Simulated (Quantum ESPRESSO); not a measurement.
## Strain and the band edges of BAs

Aim: how do the band edges of BAs move and split under small strains?

Main program and level: Quantum ESPRESSO 7.5; DFT LDA, scalar-relativistic, plane waves, PseudoDojo norm-conserving pseudopotentials.

Experimental background.

For BAs, zinc blende (CVT-grown opaque bulk crystals, 300 K), “Optical properties of cubic boron arsenide” (2019, arxiv:1911.04914) gives, by spectroscopic ellipsometry: band gap (direct gap from square of absorption coefficient, average of two …) about 4.12 eV [Extrapolated from square of absorption coefficient from ellipsometry; average of two …].

Report form: the programs' logs are mostly left out.

### Step 1. Starting point

It takes space group F-43m (No. 216, cubic). The conventional cell has a = 4.777 Å, b = 4.777 Å, c = 4.777 Å, α = 90.00°, β = 90.00°, γ = 90.00°. Nearest to B lie 4 As at 2.07 Å. Nearest to As lie 4 B at 2.07 Å. Farther neighbours are not listed.

### Step 2. Ground state

The self-consistent density of the unstrained cell, on which its band runs build.

Input file scf.in:

```
 &control
    calculation='scf',
    prefix='x',
    outdir='./tmp',
    pseudo_dir='./pseudo',
    tprnfor=.true.,
    tstress=.true.,
 /
 &system
    ibrav=0,
    nat=2,
    ntyp=2,
    ecutwfc=80.0,
    occupations='fixed',
    nbnd=11,
 /
 &electrons
    conv_thr=1.0d-12,
    mixing_beta=0.7,
    electron_maxstep=100,
 /
ATOMIC_SPECIES
 B      10.8100  B.upf
 As     74.9216  As.upf
CELL_PARAMETERS angstrom
     0.000000000    2.388500000    2.388500000
     2.388500000    0.000000000    2.388500000
     2.388500000    2.388500000    0.000000000
ATOMIC_POSITIONS crystal
 B      0.000000000   0.000000000   0.000000000
 As     0.750000000   0.750000000   0.750000000
K_POINTS automatic
 10 10 10 0 0 0
```

Started as:

```bash
> OMP_NUM_THREADS=1 mpirun -n 8 pw.x -nk 8 -in scf.in > scf.out
```

The job ended after 4.4 s (8 MPI ranks of Arm Neoverse V1, shared host; peak memory 0.08 GiB).

Numbers from this step:

| Item | Value |
| --- | --- |
| free energy | -2964.2742 eV |
| energy per atom | -1482.1371 eV |
| volume per atom | 13.63 Å³ |
| pressure | -4.177 GPa |
| gap on the ground-state mesh | 1.140 eV |

At this level the gap is 1.14 eV on the k-mesh of the self-consistent run, which can miss the band edges.

### Step 3. Curvature at the band edges

The curvature is taken from levels at small steps around each extremum, in 13 directions and at two step lengths.

Input file bands.in:

```
 &control
  verbosity = 'high'
    calculation='bands',
    prefix='x',
    outdir='./tmp',
    pseudo_dir='./pseudo',
 /
 &system
  nbnd = 17
    ibrav=0,
    nat=2,
    ntyp=2,
    ecutwfc=80.0,
    occupations='fixed',
 /
 &electrons
  diago_full_acc = .true.
  diago_thr_init = 1.0d-9
    conv_thr=1.0d-12,
    mixing_beta=0.7,
    electron_maxstep=100,
 /
ATOMIC_SPECIES
 B      10.8100  B.upf
 As     74.9216  As.upf
CELL_PARAMETERS angstrom
     0.000000000    2.388500000    2.388500000
     2.388500000    0.000000000    2.388500000
     2.388500000    2.388500000    0.000000000
ATOMIC_POSITIONS crystal
 B      0.000000000   0.000000000   0.000000000
 As     0.750000000   0.750000000   0.750000000
K_POINTS crystal
 106
   0.000000000  0.400200968  0.400200968 1
   0.000000000  0.415406631  0.415406631 1
   0.015205663  0.400200968  0.415406631 1
   0.015205663  0.415406631  0.400200968 1
   0.010752028  0.410952995  0.421705023 1
  -0.010752028  0.410952995  0.400200968 1
   0.010752028  0.421705023  0.410952995 1
  -0.010752028  0.400200968  0.410952995 1
      [... 98 more points cut here ...]
```

Started as:

```bash
> OMP_NUM_THREADS=1 mpirun -n 8 pw.x -nk 8 -in bands.in > bands.out
```

Elapsed: 7.4 s, on 8 MPI ranks; peak memory 0.09 GiB.

Numbers from this step:

```
gap                             : 1.140 eV
least direct gap at the extrema : 3.265 eV
```

Principal masses from central differences at 0.008 and 0.03 1/Å; none where several bands meet, where no mass tensor could be fitted or where the gap at the point is too small for a parabola; 0.04 and 0.08 1/Å away from Γ, extrapolated to zero step, since the plane-wave count jumps with k. Band extrema:

| band | point | k1 | k2 | k3 | valleys in the zone | degeneracy | E - E_VBM (eV) | direct gap there (eV) | m1 (m_e) | m2 (m_e) | m3 (m_e) | DOS mass of one valley (m_e) | conductivity mass (m_e) | non-parabolicity (1/eV) |
| --- | --- | --- | --- | --- | --- | --- | --- | --- | --- | --- | --- | --- | --- | --- |
| conduction | Γ-X 0.80 | 0 | 0.4002 | 0.4002 | 6 | 1 | 1.14 | 4.984 | 0.214 | 0.214 | 1.12 | 0.372 | 0.293 | - |
| valence | Γ | 0 | 0 | 0 | 1 | 3 | 0 | 3.265 | - | - | - | - | - | - |

The refined gap is 1.140 eV, within a few meV of the value on the ground-state mesh. The valence top is threefold here, which spin–orbit coupling would split.

### Step 4. Ground state of the strained cell: uniform, +1 %

Uniform scaling of the cell gives the volume potentials and the stiffness against it.

The cell differs from the one that the last finished run ended in (a 3.378 → 3.412 Å, b 3.378 → 3.412 Å, c 3.378 → 3.412 Å).

Edit scf.in of step 2 so:

```diff
@@ -17,3 +17,3 @@
  &electrons
-    conv_thr=1.0d-12,
+    conv_thr=1.0d-10,
     mixing_beta=0.7,
@@ -25,5 +25,5 @@
 CELL_PARAMETERS angstrom
-     0.000000000    2.388500000    2.388500000
-     2.388500000    0.000000000    2.388500000
-     2.388500000    2.388500000    0.000000000
+     0.000000000    2.412385000    2.412385000
+     2.412385000    0.000000000    2.412385000
+     2.412385000    2.412385000    0.000000000
 ATOMIC_POSITIONS crystal
@@ -32,2 +32,2 @@
 K_POINTS automatic
- 10 10 10 0 0 0
+ 8 8 8 0 0 0
```

Started as:

```bash
> OMP_NUM_THREADS=1 mpirun -n 8 pw.x -nk 8 -in scf.in > scf.out
```

Elapsed: 2.9 s, on 8 MPI ranks; peak memory 0.22 GiB.

The run ends at a pressure of -7.82 GPa.

### Step 5. Strained cell: uniform, +1 %

The levels at the band extrema in this cell.

Input file bands.in:

```
 &control
  verbosity = 'high'
    calculation='bands',
    prefix='x',
    outdir='./tmp',
    pseudo_dir='./pseudo',
 /
 &system
  nbnd = 17
    ibrav=0,
    nat=2,
    ntyp=2,
    ecutwfc=80.0,
    occupations='fixed',
 /
 &electrons
  diago_full_acc = .true.
  diago_thr_init = 1.0d-9
    conv_thr=1.0d-10,
    mixing_beta=0.7,
    electron_maxstep=100,
 /
ATOMIC_SPECIES
 B      10.8100  B.upf
 As     74.9216  As.upf
CELL_PARAMETERS angstrom
     0.000000000    2.412385000    2.412385000
     2.412385000    0.000000000    2.412385000
     2.412385000    2.412385000    0.000000000
ATOMIC_POSITIONS crystal
 B      0.000000000   0.000000000   0.000000000
 As     0.750000000   0.750000000   0.750000000
K_POINTS crystal
 4
   0.000000000  0.400200968  0.400200968 1
   0.400200968  0.000000000  0.400200968 1
   0.400200968  0.400200968  0.000000000 1
   0.000000000  0.000000000  0.000000000 1
```

Started as:

```bash
> OMP_NUM_THREADS=1 mpirun -n 8 pw.x -nk 8 -in bands.in > bands.out
```

Elapsed: 1.2 s, on 8 MPI ranks; peak memory 0.22 GiB.

From the highest filled level of the list; bands 1 to 9 are filled. Levels at the listed points:

| k1 | k2 | k3 | band 7 (eV) | band 8 (eV) | band 9 (eV) | band 10 (eV) | band 11 (eV) | band 12 (eV) |
| --- | --- | --- | --- | --- | --- | --- | --- | --- |
| 0 | 0.4002 | 0.4002 | -7.145 | -3.727 | -3.727 | 1.164 | 2.228 | 10.07 |
| 0.4002 | 0 | 0.4002 | -7.145 | -3.727 | -3.727 | 1.164 | 2.228 | 10.07 |
| 0.4002 | 0.4002 | 0 | -7.145 | -3.727 | -3.727 | 1.164 | 2.228 | 10.07 |
| 0 | 0 | 0 | 0 | 0 | 0 | 3.226 | 3.226 | 3.226 |

### Step 6. Ground state of the strained cell: uniform, -1 %

The same strain reversed: the difference of the two runs gives the linear term.

The cell differs from the one that the last finished run ended in (a 3.412 → 3.344 Å, b 3.412 → 3.344 Å, c 3.412 → 3.344 Å).

Edit scf.in of step 4 so:

```diff
@@ -25,5 +25,5 @@
 CELL_PARAMETERS angstrom
-     0.000000000    2.412385000    2.412385000
-     2.412385000    0.000000000    2.412385000
-     2.412385000    2.412385000    0.000000000
+     0.000000000    2.364615000    2.364615000
+     2.364615000    0.000000000    2.364615000
+     2.364615000    2.364615000    0.000000000
 ATOMIC_POSITIONS crystal
```

Started as:

```bash
> OMP_NUM_THREADS=1 mpirun -n 8 pw.x -nk 8 -in scf.in > scf.out
```

Wall time 2.6 s (8 MPI ranks); peak memory 0.22 GiB.

The run ends at a pressure of 0.01 GPa.

### Step 7. Strained cell: uniform, -1 %

Edit bands.in of step 5 so:

```diff
@@ -26,5 +26,5 @@
 CELL_PARAMETERS angstrom
-     0.000000000    2.412385000    2.412385000
-     2.412385000    0.000000000    2.412385000
-     2.412385000    2.412385000    0.000000000
+     0.000000000    2.364615000    2.364615000
+     2.364615000    0.000000000    2.364615000
+     2.364615000    2.364615000    0.000000000
 ATOMIC_POSITIONS crystal
```

Started as:

```bash
> OMP_NUM_THREADS=1 mpirun -n 8 pw.x -nk 8 -in bands.in > bands.out
```

It took 1.2 s on 8 MPI ranks; peak memory 0.22 GiB; 8.6 s of CPU time.

From the highest filled level of the list; bands 1 to 9 are filled. Levels at the listed points:

| k1 | k2 | k3 | band 7 (eV) | band 8 (eV) | band 9 (eV) | band 10 (eV) | band 11 (eV) | band 12 (eV) |
| --- | --- | --- | --- | --- | --- | --- | --- | --- |
| 0 | 0.4002 | 0.4002 | -7.362 | -3.964 | -3.964 | 1.114 | 2.193 | 10.57 |
| 0.4002 | 0 | 0.4002 | -7.362 | -3.964 | -3.964 | 1.114 | 2.193 | 10.57 |
| 0.4002 | 0.4002 | 0 | -7.362 | -3.964 | -3.964 | 1.114 | 2.193 | 10.57 |
| 0 | 0 | 0 | 0 | 0 | 0 | 3.304 | 3.304 | 3.304 |

### Step 8. Ground state of the strained cell: along z, +1 %

A stretch along z lowers the symmetry: it can split degenerate edges and shift valleys on the z axis against those on x and y.

The cell differs from the one that the last finished run ended in (a 3.344 → 3.395 Å, b 3.344 → 3.395 Å, c 3.344 → 3.378 Å, γ 60.0 → 59.7°).

Edit scf.in of step 6 so:

```diff
@@ -25,5 +25,5 @@
 CELL_PARAMETERS angstrom
-     0.000000000    2.364615000    2.364615000
-     2.364615000    0.000000000    2.364615000
-     2.364615000    2.364615000    0.000000000
+     0.000000000    2.388500000    2.412385000
+     2.388500000    0.000000000    2.412385000
+     2.388500000    2.388500000    0.000000000
 ATOMIC_POSITIONS crystal
```

Started as:

```bash
> OMP_NUM_THREADS=1 mpirun -n 8 pw.x -nk 8 -in scf.in > scf.out
```

Run time: 4.8 s. Hardware: 8 MPI ranks; peak memory 0.22 GiB; 38 s of CPU time.

The run ends at a pressure of -5.45 GPa.

### Step 9. Strained cell: along z, +1 %

Edit bands.in of step 7 so:

```diff
@@ -26,5 +26,5 @@
 CELL_PARAMETERS angstrom
-     0.000000000    2.364615000    2.364615000
-     2.364615000    0.000000000    2.364615000
-     2.364615000    2.364615000    0.000000000
+     0.000000000    2.388500000    2.412385000
+     2.388500000    0.000000000    2.412385000
+     2.388500000    2.388500000    0.000000000
 ATOMIC_POSITIONS crystal
```

Started as:

```bash
> OMP_NUM_THREADS=1 mpirun -n 8 pw.x -nk 8 -in bands.in > bands.out
```

Run time: 1.2 s. Hardware: 8 MPI ranks; peak memory 0.22 GiB.

From the highest filled level of the list; bands 1 to 9 are filled. Levels at the listed points:

| k1 | k2 | k3 | band 7 (eV) | band 8 (eV) | band 9 (eV) | band 10 (eV) | band 11 (eV) | band 12 (eV) |
| --- | --- | --- | --- | --- | --- | --- | --- | --- |
| 0 | 0.4002 | 0.4002 | -7.218 | -3.876 | -3.857 | 1.073 | 2.157 | 10.09 |
| 0.4002 | 0 | 0.4002 | -7.218 | -3.876 | -3.857 | 1.073 | 2.157 | 10.09 |
| 0.4002 | 0.4002 | 0 | -7.311 | -3.777 | -3.777 | 1.202 | 2.244 | 10.2 |
| 0 | 0 | 0 | -0.0968 | 0 | 0 | 3.199 | 3.199 | 3.262 |

### Step 10. Ground state of the strained cell: along z, -1 %

The opposite sign, so that central differences cancel the even orders.

The cell differs from the one that the last finished run ended in (a 3.395 → 3.361 Å, b 3.395 → 3.361 Å, α 60.2 → 59.8°, β 60.2 → 59.8°, γ 59.7 → 60.3°).

Edit scf.in of step 8 so:

```diff
@@ -25,4 +25,4 @@
 CELL_PARAMETERS angstrom
-     0.000000000    2.388500000    2.412385000
-     2.388500000    0.000000000    2.412385000
+     0.000000000    2.388500000    2.364615000
+     2.388500000    0.000000000    2.364615000
      2.388500000    2.388500000    0.000000000
```

Started as:

```bash
> OMP_NUM_THREADS=1 mpirun -n 8 pw.x -nk 8 -in scf.in > scf.out
```

It took 4.7 s on 8 MPI ranks; peak memory 0.22 GiB.

The run ends at a pressure of -2.84 GPa.

### Step 11. Strained cell: along z, -1 %

Edit bands.in of step 9 so:

```diff
@@ -26,4 +26,4 @@
 CELL_PARAMETERS angstrom
-     0.000000000    2.388500000    2.412385000
-     2.388500000    0.000000000    2.412385000
+     0.000000000    2.388500000    2.364615000
+     2.388500000    0.000000000    2.364615000
      2.388500000    2.388500000    0.000000000
```

Started as:

```bash
> OMP_NUM_THREADS=1 mpirun -n 8 pw.x -nk 8 -in bands.in > bands.out
```

Wall time 1.3 s (8 MPI ranks); peak memory 0.22 GiB; 9.5 s of CPU time.

From the highest filled level of the list; bands 1 to 9 are filled. Levels at the listed points:

| k1 | k2 | k3 | band 7 (eV) | band 8 (eV) | band 9 (eV) | band 10 (eV) | band 11 (eV) | band 12 (eV) |
| --- | --- | --- | --- | --- | --- | --- | --- | --- |
| 0 | 0.4002 | 0.4002 | -7.385 | -3.926 | -3.907 | 1.111 | 2.172 | 10.22 |
| 0.4002 | 0 | 0.4002 | -7.385 | -3.926 | -3.907 | 1.111 | 2.172 | 10.22 |
| 0.4002 | 0.4002 | 0 | -7.289 | -4.009 | -4.009 | 0.9791 | 2.083 | 10.34 |
| 0 | 0 | 0 | -0.0968 | -0.0968 | 0 | 3.17 | 3.235 | 3.235 |

### Step 12. Ground state of the strained cell: shear along [111], +1 %

A shear along [111] gives the trigonal potential and C44. The ions follow it, since the sublattices can shift against each other.

The cell differs from the one that the last finished run ended in (a 3.361 → 3.412 Å, b 3.361 → 3.412 Å, c 3.378 → 3.412 Å, α 59.8 → 58.7°, β 59.8 → 58.7°, γ 60.3 → 58.7°).

Input file relax.in:

```
 &control
    calculation='relax',
    prefix='x',
    outdir='./tmp',
    pseudo_dir='./pseudo',
    tprnfor=.true.,
    tstress=.true.,
    forc_conv_thr=1.5d-04,
    etot_conv_thr=1.0d-06,
    nstep=40,
 /
 &system
    ibrav=0,
    nat=2,
    ntyp=2,
    ecutwfc=80.0,
    occupations='fixed',
    nbnd=11,
 /
 &electrons
    conv_thr=1.0d-10,
    mixing_beta=0.7,
    electron_maxstep=100,
 /
 &ions
 /
ATOMIC_SPECIES
 B      10.8100  B.upf
 As     74.9216  As.upf
CELL_PARAMETERS angstrom
     0.047770000    2.412385000    2.412385000
     2.412385000    0.047770000    2.412385000
     2.412385000    2.412385000    0.047770000
ATOMIC_POSITIONS crystal
 B      0.000000000   0.000000000   0.000000000
 As     0.750000000   0.750000000   0.750000000
K_POINTS automatic
 8 8 8 0 0 0
```

Started as:

```bash
> OMP_NUM_THREADS=1 mpirun -n 8 pw.x -nk 8 -in relax.in > relax.out
```

Elapsed: 13 s, on 8 MPI ranks; peak memory 0.22 GiB; 1.7 min of CPU time.

The relaxation ends 0.6 meV an atom lower, with a largest force of 5.0e-4 eV/Å.

### Step 13. Strained cell: shear along [111], +1 %

Edit bands.in of step 11 so:

```diff
@@ -22,3 +22,3 @@
  /
-ATOMIC_SPECIES
+ ATOMIC_SPECIES
  B      10.8100  B.upf
@@ -26,8 +26,8 @@
 CELL_PARAMETERS angstrom
-     0.000000000    2.388500000    2.364615000
-     2.388500000    0.000000000    2.364615000
-     2.388500000    2.388500000    0.000000000
+     0.047770000    2.412385000    2.412385000
+     2.412385000    0.047770000    2.412385000
+     2.412385000    2.412385000    0.047770000
 ATOMIC_POSITIONS crystal
- B      0.000000000   0.000000000   0.000000000
- As     0.750000000   0.750000000   0.750000000
+ B     -0.000756256  -0.000756256  -0.000756256
+ As     0.750756256   0.750756256   0.750756256
 K_POINTS crystal
```

Started as:

```bash
> OMP_NUM_THREADS=1 mpirun -n 8 pw.x -nk 8 -in bands.in > bands.out
```

Wall time 1.2 s (8 MPI ranks); peak memory 0.22 GiB; 9.1 s of CPU time.

From the highest filled level of the list; bands 1 to 9 are filled. Levels at the listed points:

| k1 | k2 | k3 | band 7 (eV) | band 8 (eV) | band 9 (eV) | band 10 (eV) | band 11 (eV) | band 12 (eV) |
| --- | --- | --- | --- | --- | --- | --- | --- | --- |
| 0 | 0.4002 | 0.4002 | -7.328 | -4.062 | -3.771 | 1.032 | 2.175 | 10.19 |
| 0.4002 | 0 | 0.4002 | -7.328 | -4.062 | -3.771 | 1.032 | 2.175 | 10.19 |
| 0.4002 | 0.4002 | 0 | -7.328 | -4.062 | -3.771 | 1.032 | 2.175 | 10.19 |
| 0 | 0 | 0 | -0.2319 | 0 | 0 | 2.775 | 3.352 | 3.352 |

(Continued in part 2 of 2.)

[Launcher and loader lines and one remark on files are left out of these logs.]

[Logs are printed without paths, hosts, clocks, repeated set-up lines and the standing remarks that a program may print on its own settings, such as how far it seeks lower states.]

[Hosts, paths, dates, database ids (printed as entryN), source tags and the programs' standing remarks are cut or masked in the printed files.]
